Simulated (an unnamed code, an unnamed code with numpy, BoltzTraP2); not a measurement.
# Strain and the band edges of RbBr

Aim: how do the band edges of RbBr move and split under small strains? The cell was relaxed beforehand at this level; its volume lies 11.1 % under that of the starting entry.

Calculated with the unnamed code; DFT LDA, scalar-relativistic, plane waves, PAW.

This is a report of a sequence of runs, with most program output left out.

### 1. The structure

Symmetry: Pm-3m, No. 221, cubic system. The conventional cell has a = 3.968 Å, b = 3.968 Å, c = 3.968 Å, α = 90.00°, β = 90.00°, γ = 90.00°. Nearest to Rb lie 8 Br at 3.44 Å. Nearest to Br lie 8 Rb at 3.44 Å. Farther neighbours and most contacts between anions are not listed.

As a file:

```cif
data_structure
_symmetry_space_group_name_H-M 'P 1'
_symmetry_Int_Tables_number 1
_cell_length_a 3.9675
_cell_length_b 3.9675
_cell_length_c 3.9675
_cell_angle_alpha 90.000
_cell_angle_beta 90.000
_cell_angle_gamma 90.000
_cell_volume 62.45
loop_
_atom_site_label
_atom_site_type_symbol
_atom_site_fract_x
_atom_site_fract_y
_atom_site_fract_z
_atom_site_occupancy
Rb1 Rb 0.00000 0.00000 0.00000 1
Br2 Br 0.50000 0.50000 0.50000 1
```

### 2. Tighter thresholds

The runs that follow take small differences, which need a base closer to rest than an ordinary relaxation gives.

The input, input.yaml:

```yaml
crystal:
  lattice:
    - [3.9675089043, 0.0, 0.0]
    - [0.0, 3.9675089043, 0.0]
    - [0.0, 0.0, 3.9675089043]
  atoms:
    - { symbol: Rb, position: [0.0, 0.0, 0.0] }
    - { symbol: Br, position: [0.5, 0.5, 0.5] }
kpoints:
  mp_grid: { grid: [6, 6, 6] }
hamiltonian:
  xc: lda
scf:
  occupations: { method: fixed }
output:
  forces: true
  stress: true
  eigenvalues: true
relax:
  adjacent_minimum: "off"
  f_tol: 0.001
  max_steps: 60
  cell: { stress_tol: 0.01 }
```

On the command line:

```console
$ dft run input.yaml --threads 2 --pin off --max-ram 5120MiB --backend cpu --events-out ev --progress --plain --runs-dir out
```

The job ended after 1.1 s (2 threads of Arm Neoverse V2, shared host; peak memory 0.28 GiB).

Little changed from the start: no atom moved by 0.005 Å and no cell edge by 0.1 %.

Numbers from this step:

```
free energy                         : -5868.1273 eV
pressure                            : -0.002774 GPa
energy per atom                     : -2934.0636 eV
volume per atom                     : 31.23 Å³
VBM k                               : 0, -0.5, -0.5
CBM k                               : 0, 0, 0
gap on the ground-state mesh        : 4.112 eV
direct gap on the ground-state mesh : 4.266 eV
```

### 3. Curvature at the band edges

The curvature is taken from levels at small steps around each extremum, in 13 directions and at two step lengths.

input.yaml, the sections that differ from step 2:

```yaml
scf:
  occupations: { method: gaussian, width: 0.01 }
  n_extra_bands: 8
output:
  eigenvalues: true
  eigenstates:
    kpoints:
      - [0.0, 0.0, 0.0]
      - [0.005051589, 0.0, 0.0]
      - [0.0, 0.005051589, 0.0]
      - [0.0, 0.0, 0.005051589]
      - [0.003572013, 0.003572013, 0.0]
      - [0.003572013, -0.003572013, 0.0]
      - [0.003572013, 0.0, 0.003572013]
      - [0.003572013, 0.0, -0.003572013]
      [... 204 more points cut here ...]
checkpoint:
  read: start.run
  write: ck
  compress: false
  write_wavefunctions: false
  write_every: 100000
# crystal, kpoints, hamiltonian: as in step 2
# relax: removed
```

It took 3.6 s on 2 threads; peak memory 0.34 GiB; 7.1 s of CPU time.

Numbers from this step:

```
gap                             : 4.112 eV
least direct gap at the extrema : 4.266 eV
```

Principal masses from central differences at 0.008 and 0.03 1/Å; none where several bands meet, where no mass tensor could be fitted or where the gap at the point is too small for a parabola. Band extrema:

```csv
band,point,k1,k2,k3,valleys in the zone,degeneracy,E - E_VBM (eV),direct gap there (eV),m1 (m_e),m2 (m_e),m3 (m_e),DOS mass of one valley (m_e),conductivity mass (m_e),non-parabolicity (1/eV)
conduction,Γ,0,0,0,1,1,4.112,4.266,0.285,0.285,0.285,0.285,0.285,-
conduction,M,0,-0.5,-0.5,3,1,5.025,5.025,0.412,0.5,0.5,0.469,0.467,-
valence,M,0,-0.5,-0.5,3,1,0,5.025,0.405,2.91,2.91,1.51,0.95,-
valence,Γ,0,0,0,1,3,-0.1545,4.266,-,-,-,-,-,-
```

The refined gap is 4.112 eV, within a few meV of the value on the ground-state mesh.

### 4. Strained cell: uniform, +0.5 %

Uniform scaling of the cell gives the volume potentials and the stiffness against it.

The cell differs from the one that the last finished run ended in (a 3.968 → 3.987 Å, b 3.968 → 3.987 Å, c 3.968 → 3.987 Å).

The input, input.yaml:

```yaml
crystal:
  lattice:
    - [3.9873464488, 0.0, 0.0]
    - [0.0, 3.9873464488, 0.0]
    - [0.0, 0.0, 3.9873464488]
  atoms:
    - { symbol: Rb, position: [0.0, 0.0, 0.0] }
    - { symbol: Br, position: [0.5, 0.5, 0.5] }
kpoints:
  mp_grid: { grid: [6, 6, 6] }
hamiltonian:
  xc: lda
scf:
  occupations: { method: gaussian, width: 0.01 }
  n_extra_bands: 6
output:
  forces: true
  stress: true
  eigenvalues: true
  eigenstates:
    kpoints: [[0.0, 0.0, 0.0], [0.0, 0.5, 0.5], [0.5, 0.0, 0.5], [0.5, 0.5, 0.0]]
  write_potential: true
  volumetric_format: npy
```

Run time: 0.75 s. Hardware: 2 threads; peak memory 0.27 GiB.

From the run's Fermi level; bands 1 to 8 are filled. Levels at the listed points:

```csv
k1,k2,k3,band 6 (eV),band 7 (eV),band 8 (eV),band 9 (eV),band 10 (eV),band 11 (eV)
0,0,0,-2.181,-2.181,-2.181,2.025,3.15,3.15
0,0.5,0.5,-3.213,-3.213,-2.025,2.998,4.023,5.831
0.5,0,0.5,-3.213,-3.213,-2.025,2.998,4.023,5.831
0.5,0.5,0,-3.213,-3.213,-2.025,2.998,4.023,5.831
```

The pressure is -0.33 GPa.

The run ends at a pressure of -0.33 GPa.

### 5. Strained cell: uniform, -0.5 %

The opposite sign, so that central differences cancel the even orders.

The cell differs from the one that the last finished run ended in (a 3.987 → 3.948 Å, b 3.987 → 3.948 Å, c 3.987 → 3.948 Å).

Edit input.yaml of step 4 so:

```diff
@@ -2,5 +2,5 @@
   lattice:
-    - [3.9873464488, 0.0, 0.0]
-    - [0.0, 3.9873464488, 0.0]
-    - [0.0, 0.0, 3.9873464488]
+    - [3.9476713598, 0.0, 0.0]
+    - [0.0, 3.9476713598, 0.0]
+    - [0.0, 0.0, 3.9476713598]
   atoms:
```

Run time: 0.74 s. Hardware: 2 threads; peak memory 0.27 GiB; 1.4 s of CPU time.

From the run's Fermi level; bands 1 to 8 are filled. Levels at the listed points:

```csv
k1,k2,k3,band 6 (eV),band 7 (eV),band 8 (eV),band 9 (eV),band 10 (eV),band 11 (eV)
0,0,0,-2.241,-2.241,-2.241,2.088,3.035,3.035
0,0.5,0.5,-3.305,-3.305,-2.088,2.939,3.985,5.782
0.5,0,0.5,-3.305,-3.305,-2.088,2.939,3.985,5.782
0.5,0.5,0,-3.305,-3.305,-2.088,2.939,3.985,5.782
```

The pressure is 0.35 GPa.

The run ends at a pressure of 0.35 GPa.

### 6. Strained cell: along z, +0.5 %

A stretch along z lowers the symmetry: it can split degenerate edges and shift valleys on the z axis against those on x and y.

The cell differs from the one that the last finished run ended in (a 3.948 → 3.968 Å, b 3.948 → 3.968 Å, c 3.948 → 3.987 Å).

Edit input.yaml of step 5 so:

```diff
@@ -2,5 +2,5 @@
   lattice:
-    - [3.9476713598, 0.0, 0.0]
-    - [0.0, 3.9476713598, 0.0]
-    - [0.0, 0.0, 3.9476713598]
+    - [3.9675089043, 0.0, 0.0]
+    - [0.0, 3.9675089043, 0.0]
+    - [0.0, 0.0, 3.9873464488]
   atoms:
```

Elapsed: 1.2 s, on 2 threads; peak memory 0.3 GiB; 2.3 s of CPU time.

From the run's Fermi level; bands 1 to 8 are filled. Levels at the listed points:

```csv
k1,k2,k3,band 6 (eV),band 7 (eV),band 8 (eV),band 9 (eV),band 10 (eV),band 11 (eV)
0,0,0,-2.223,-2.195,-2.195,2.041,3.098,3.119
0,0.5,0.5,-3.254,-3.239,-2.041,2.971,4.021,5.821
0.5,0,0.5,-3.254,-3.239,-2.041,2.971,4.021,5.821
0.5,0.5,0,-3.249,-3.249,-2.066,2.982,3.979,5.775
```

At this level the gap is 4.08 eV on the k-mesh of the self-consistent run, which can miss the band edges.

### 7. Strained cell: along z, -0.5 %

The same strain reversed: the difference of the two runs gives the linear term.

The cell differs from the one that the last finished run ended in (c 3.987 → 3.948 Å).

Edit input.yaml of step 6 so:

```diff
@@ -4,3 +4,3 @@
     - [0.0, 3.9675089043, 0.0]
-    - [0.0, 0.0, 3.9873464488]
+    - [0.0, 0.0, 3.9476713598]
   atoms:
```

It took 1.2 s on 2 threads; peak memory 0.3 GiB.

From the run's Fermi level; bands 1 to 8 are filled. Levels at the listed points:

```csv
k1,k2,k3,band 6 (eV),band 7 (eV),band 8 (eV),band 9 (eV),band 10 (eV),band 11 (eV)
0,0,0,-2.238,-2.238,-2.21,2.058,3.055,3.077
0,0.5,0.5,-3.292,-3.276,-2.083,2.954,3.976,5.764
0.5,0,0.5,-3.292,-3.276,-2.083,2.954,3.976,5.764
0.5,0.5,0,-3.281,-3.281,-2.058,2.944,4.019,5.828
```

The run ends at a pressure of 0.11 GPa.

### 8. Strained cell: shear along [111], +0.5 %

A shear along [111] gives the trigonal potential and C44.

The cell differs from the one that the last finished run ended in (c 3.948 → 3.968 Å, α 90.0 → 89.4°, β 90.0 → 89.4°, γ 90.0 → 89.4°).

Edit input.yaml of step 7 so:

```diff
@@ -2,5 +2,5 @@
   lattice:
-    - [3.9675089043, 0.0, 0.0]
-    - [0.0, 3.9675089043, 0.0]
-    - [0.0, 0.0, 3.9476713598]
+    - [3.9675089043, 0.0198375445, 0.0198375445]
+    - [0.0198375445, 3.9675089043, 0.0198375445]
+    - [0.0198375445, 0.0198375445, 3.9675089043]
   atoms:
```

It took 1 s on 2 threads; peak memory 0.29 GiB; 1.9 s of CPU time.

From the run's Fermi level; bands 1 to 8 are filled. Levels at the listed points:

```csv
k1,k2,k3,band 6 (eV),band 7 (eV),band 8 (eV),band 9 (eV),band 10 (eV),band 11 (eV)
0,0,0,-2.212,-2.212,-2.207,2.056,3.094,3.094
0,0.5,0.5,-3.271,-3.245,-2.056,2.969,4.005,5.804
0.5,0,0.5,-3.271,-3.245,-2.056,2.969,4.005,5.804
0.5,0.5,0,-3.271,-3.245,-2.056,2.969,4.005,5.804
```

The run ends at a pressure of 0.01 GPa.

### 9. Strained cell: shear along [111], -0.5 %

The cell differs from the one that the last finished run ended in (α 89.4 → 90.6°, β 89.4 → 90.6°, γ 89.4 → 90.6°).

input.yaml, the sections that differ from step 8:

```yaml
crystal:
  lattice:
    - [3.9675089043, -0.0198375445, -0.0198375445]
    - [-0.0198375445, 3.9675089043, -0.0198375445]
    - [-0.0198375445, -0.0198375445, 3.9675089043]
  atoms:
    - { symbol: Rb, position: [0.0, 0.0, 0.0] }
    - { symbol: Br, position: [0.5, 0.5, 0.5] }
# kpoints, hamiltonian, scf, output: as in step 8
```

It took 1 s on 2 threads; peak memory 0.29 GiB; 1.9 s of CPU time.

From the run's Fermi level; bands 1 to 8 are filled. Levels at the listed points:

```csv
k1,k2,k3,band 6 (eV),band 7 (eV),band 8 (eV),band 9 (eV),band 10 (eV),band 11 (eV)
0,0,0,-2.212,-2.21,-2.21,2.056,3.095,3.095
0,0.5,0.5,-3.272,-3.244,-2.056,2.969,4.005,5.802
0.5,0,0.5,-3.272,-3.244,-2.056,2.969,4.005,5.802
0.5,0.5,0,-3.272,-3.244,-2.056,2.969,4.005,5.802
```

The run ends at a pressure of 0.01 GPa.

### 10. Deformation potentials

Levels of different cells share no zero. Differences between bands need none; single edges are taken against the potential at the nuclei and a deep semicore band.

This step: DFT LDA, scalar-relativistic, plane waves, PAW (unnamed code with numpy post-processing).

This step gave:

| Property | Result |
| --- | --- |
| bulk modulus | 22.6 GPa |
| conduction volume potential | -3.069 eV, from the deepest semicore band |
| valence volume potential | 1.107 eV, from the deepest semicore band |
| C11 | 44.5 GPa |
| C12 | 11.7 GPa |
| C44 | 11.1 GPa |
| volume deformation potential of the gap | -4.176 eV, dE_gap/dlnV |
| pressure coefficient of the gap | 184.5 meV/GPa |

Central differences at +-0.005; hydro per unit volume strain; trig: xy = yz = xz; mean over a degenerate set; potential at the nuclei: smooth potential under a Gaussian of 0.2 Å, mean over atoms; neither reference gives absolute potentials. Deformation, by row:

```csv
strain,band,point,kx (Å⁻¹),ky (Å⁻¹),kz (Å⁻¹),"dE/d(strain), from the electrostatic potential at the nuclei (eV)",the same from the deepest semicore band (eV),lowest branch less the mean (eV),highest branch less the mean (eV)
hydro,conduction,Γ,0,0,0,-3.792,-3.069,-,-
hydro,valence,M,0,-0.792,-0.792,0.384,1.107,-,-
zz,conduction,Γ,0,0,0,-3.793,-3.067,-,-
zz,valence,M,0,-0.792,-0.792,2.07,2.796,-,-
zz,valence,M,-0.792,-0.792,0,-2.996,-2.27,-,-
trig,conduction,Γ,0,0,0,0.007,0.008,-,-
trig,valence,M,0,-0.792,-0.792,-0.004,-0.003,-,-
```

One per cent more volume, by uniform scaling, moves the gap of 4.11 eV by -42 meV.

### 11. What came out

| Item | Value |
| --- | --- |
| bulk modulus | 22.6 GPa |
| conduction volume potential | -3.069 eV, from the deepest semicore band |
| valence volume potential | 1.107 eV, from the deepest semicore band |
| C11 | 44.5 GPa |
| C12 | 11.7 GPa |
| C44 | 11.1 GPa |
| volume deformation potential of the gap | -4.176 eV, dE_gap/dlnV |
| pressure coefficient of the gap | 184.5 meV/GPa |

In words: The gap changes by -4.18 eV per unit of uniform volume strain, and by 184 meV per GPa of hydrostatic pressure. Uniform shrinking of the cell opens the gap. Differences between bands need no reference. Shifts of a single edge depend on the reference, and neither one used here is absolute. Spin–orbit coupling is left out, which can shift and split bands of the heavier elements.

[Launcher and loader lines and one remark on files are left out of these logs.]

[Logs are printed without paths, hosts, clocks, repeated set-up lines and the standing remarks that a program may print on its own settings, such as how far it seeks lower states.]

[Hosts, paths, dates, database ids (printed as entryN), source tags and the programs' standing remarks are cut or masked in the printed files.]
